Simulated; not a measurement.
# Magnetic state of FeS2 (Marcasite) from several starts

Does FeS2 (Marcasite) prefer parallel or opposed moments?

Calculated with an electronic-structure code; PBEsol with U = 4.5 eV on Fe d; plane-wave spin-polarised DFT, collinear, default PAW files, self-consistent single point.

Most raw output is cut from this account.

In doubt: warnings of the run leave room for a lower electronic state (step 5), so energies may not be the lowest and differences between runs may mislead.

**1. Set-up**

Symmetry: Pnnm, No. 58, orthorhombic system. Conventional cell: a = 4.445 Å, b = 5.425 Å, c = 3.386 Å, α = 90.00°, β = 90.00°, γ = 90.00°. Nearest to Fe lie 6 S at 2.24 to 2.25 Å. S has 1 S at 2.21 Å and 3 Fe at 2.24 to 2.25 Å nearest. Farther neighbours and most contacts between anions are not listed.

Structure file:

```cif
data_structure
_symmetry_space_group_name_H-M 'Pnnm'
_symmetry_Int_Tables_number 58
_cell_length_a 4.4446
_cell_length_b 5.4246
_cell_length_c 3.3864
_cell_angle_alpha 90.000
_cell_angle_beta 90.000
_cell_angle_gamma 90.000
_cell_volume 81.65
loop_
_atom_site_label
_atom_site_type_symbol
_atom_site_symmetry_multiplicity
_atom_site_Wyckoff_symbol
_atom_site_fract_x
_atom_site_fract_y
_atom_site_fract_z
_atom_site_occupancy
Fe1 Fe 2 a 0.00000 0.00000 0.00000 1
S1 S 4 g 0.20040 0.37870 0.00000 1
```

**2. Start 1: ferro ++**

The first start has every moment pointing the same way.

Input file input.yaml:

```yaml
crystal:
  lattice:
    - [4.4446, 0.0, 0.0]
    - [0.0, 5.4246, 0.0]
    - [0.0, 0.0, 3.3864]
  atoms:
    - { symbol: Fe, position: [0.0, 0.0, 0.0], spin: 4.0 }
    - { symbol: Fe, position: [0.5, 0.5, 0.5], spin: 4.0 }
    - { symbol: S, position: [0.2004, 0.3787, 0.0] }
    - { symbol: S, position: [0.7996, 0.6213, 0.0] }
    - { symbol: S, position: [0.7004, 0.1213, 0.5] }
    - { symbol: S, position: [0.2996, 0.8787, 0.5] }
magnetization:
  spin_polarized: true
kpoints:
  mp_grid: { grid: [8, 6, 10] }
hamiltonian:
  xc: pbesol
  hubbard:
    sites: [{ species: Fe, l: d, u_eff: 4.5 }]
    projectors: ortho-atomic
scf:
  occupations: { method: fermi_dirac, width: 0.1 }
checkpoint:
  write: ground.run
  compress: false
  write_wavefunctions: false
  write_every: 100000
```

On the command line:

```console
dft run input.yaml --threads 8 --pin off --max-ram 15360MiB --backend cpu --events-out ev --progress --plain --runs-dir out
```

Wall time 5.5 min (8 threads of Arm Neoverse V1, shared host); peak memory 3 GiB.

The site moment vanishes on all atoms.

The run ends non-magnetic by the rule used here (no moment over 0.15 μB; the largest is 0.000).

**3. Run 2 (antiferro q=(0,0,1/2) +−+−)**

Wavevectors q are in fractions of the reciprocal vectors of the first cell as typed.

Opposed moments come next; the k mesh has the same density, so that energies compare.

This order needs a doubled cell of 12 atoms.

input.yaml, the sections that differ from step 2:

```yaml
crystal:
  lattice:
    - [4.4446, 0.0, 0.0]
    - [0.0, 5.4246, 0.0]
    - [0.0, 0.0, 6.7728]
  atoms:
    - { symbol: Fe, position: [0.0, 0.0, 0.0], spin: 4.0 }
    - { symbol: Fe, position: [0.0, 0.0, 0.5], spin: -4.0 }
    - { symbol: Fe, position: [0.5, 0.5, 0.25], spin: 4.0 }
    - { symbol: Fe, position: [0.5, 0.5, 0.75], spin: -4.0 }
    - { symbol: S, position: [0.2004, 0.3787, 0.0] }
    - { symbol: S, position: [0.2004, 0.3787, 0.5] }
    - { symbol: S, position: [0.7996, 0.6213, 0.0] }
    - { symbol: S, position: [0.7996, 0.6213, 0.5] }
    - { symbol: S, position: [0.7004, 0.1213, 0.25] }
    - { symbol: S, position: [0.7004, 0.1213, 0.75] }
    - { symbol: S, position: [0.2996, 0.8787, 0.25] }
    - { symbol: S, position: [0.2996, 0.8787, 0.75] }
kpoints:
  mp_grid: { grid: [8, 6, 5] }
# magnetization, hamiltonian, scf, checkpoint: as in step 2
```

It took 6.4 min on 8 threads; peak memory 4.8 GiB.

The run was cut off at its time limit.

The program's message: “Error: SIGTERM received: cancelled by the caller after 10 completed SCF iterations”

**4. Run 3 (antiferro q=(1/2,1/2,0) +−+−)**

This order needs a doubled cell of 12 atoms.

input.yaml, the sections that differ from step 3:

```yaml
crystal:
  lattice:
    - [8.8892, 0.0, 0.0]
    - [4.4446, 5.4246, 0.0]
    - [0.0, 0.0, 3.3864]
  atoms:
    - { symbol: Fe, position: [0.0, 0.0, 0.0], spin: 4.0 }
    - { symbol: Fe, position: [0.5, 0.0, 0.0], spin: -4.0 }
    - { symbol: Fe, position: [0.0, 0.5, 0.5], spin: 4.0 }
    - { symbol: Fe, position: [0.5, 0.5, 0.5], spin: -4.0 }
    - { symbol: S, position: [0.91085, 0.3787, 0.0] }
    - { symbol: S, position: [0.41085, 0.3787, 0.0] }
    - { symbol: S, position: [0.08915, 0.6213, 0.0] }
    - { symbol: S, position: [0.58915, 0.6213, 0.0] }
    - { symbol: S, position: [0.28955, 0.1213, 0.5] }
    - { symbol: S, position: [0.78955, 0.1213, 0.5] }
    - { symbol: S, position: [0.71045, 0.8787, 0.5] }
    - { symbol: S, position: [0.21045, 0.8787, 0.5] }
kpoints:
  mp_grid: { grid: [5, 6, 9] }
# magnetization, hamiltonian, scf, checkpoint: as in step 3
```

The job ended after 6.5 min (8 threads; peak memory 6.5 GiB).

The run was cut off at its time limit.

**5. Start 4: antiferro +−**

The density is converged from the given moments; the state reached depends on that start.

input.yaml, the sections that differ from step 4:

```yaml
crystal:
  lattice:
    - [4.4446, 0.0, 0.0]
    - [0.0, 5.4246, 0.0]
    - [0.0, 0.0, 3.3864]
  atoms:
    - { symbol: Fe, position: [0.0, 0.0, 0.0], spin: 4.0 }
    - { symbol: Fe, position: [0.5, 0.5, 0.5], spin: -4.0 }
    - { symbol: S, position: [0.2004, 0.3787, 0.0] }
    - { symbol: S, position: [0.7996, 0.6213, 0.0] }
    - { symbol: S, position: [0.7004, 0.1213, 0.5] }
    - { symbol: S, position: [0.2996, 0.8787, 0.5] }
kpoints:
  mp_grid: { grid: [8, 6, 10] }
# magnetization, hamiltonian, scf, checkpoint: as in step 4
```

Elapsed: 4.1 min, on 8 threads; peak memory 4 GiB; 31 min of CPU time.

The run ends antiferromagnetic, with moments up to 2.10 μB, 155 meV an atom above the first run in free energy.

**6. Energies of the orders**

Lowest of the starts tried; no proof of the ground state; «order kept» is no where a typed moment turned over or fell under 0.15 μB. Ranking, by row:

| typed order | final state | order kept | energy over the lowest (meV an atom) | energy (meV a magnetic atom) | largest moment (μB) | net moment (μB a cell) | atoms |
| --- | --- | --- | --- | --- | --- | --- | --- |
| ferro ++ | non-magnetic | no | 0 | 0 | 0 | 0 | 6 |
| antiferro +- | antiferromagnetic | yes | 155.2 | 465.5 | 2.095 | 0 | 6 |

**7. Outcome**

```json
{
  "lowest state found": "non-magnetic",
  "starts that kept a moment": "1 of 2",
  "next state": "antiferromagnetic, 466 meV a magnetic atom higher"
}
```

What this shows: Of the runs that finished, the non-magnetic state from the start «ferro ++» lies lowest, 466 meV a magnetic atom below the next, an antiferromagnetic state. 1 of 2 starts lost or turned typed moments, so their energies belong to the state reached, not the one typed. Not in the ranking, since the run did not finish: «antiferro q=(0,0,1/2) +−+−» and «antiferro q=(1/2,1/2,0) +−+−».

**Limits.** Only free energies at a smearing of 0.1 eV are compared; with states at the Fermi level the differences shift at zero width. Only 2 distinct collinear end states were compared; further patterns, canted and longer-period orders are not in the ranking. The cell is a database entry; whether it is the phase that this substance takes at low temperature was not checked, so the results belong to this structure alone.

[Logs and program files are shortened in this print: banners, set-up blocks, solver, clock and traceback lines can be left out without a mark of their own.]

[Logs are printed without paths, hosts, clocks, repeated set-up lines and the standing remarks that a program may print on its own settings, such as how far it seeks lower states.]

[Hosts, paths, dates, database ids (printed as entryN), source tags and the programs' standing remarks are cut or masked in the printed files.]

[Where a cell is said to come from a database of computed structures, the database is the Materials Project.]
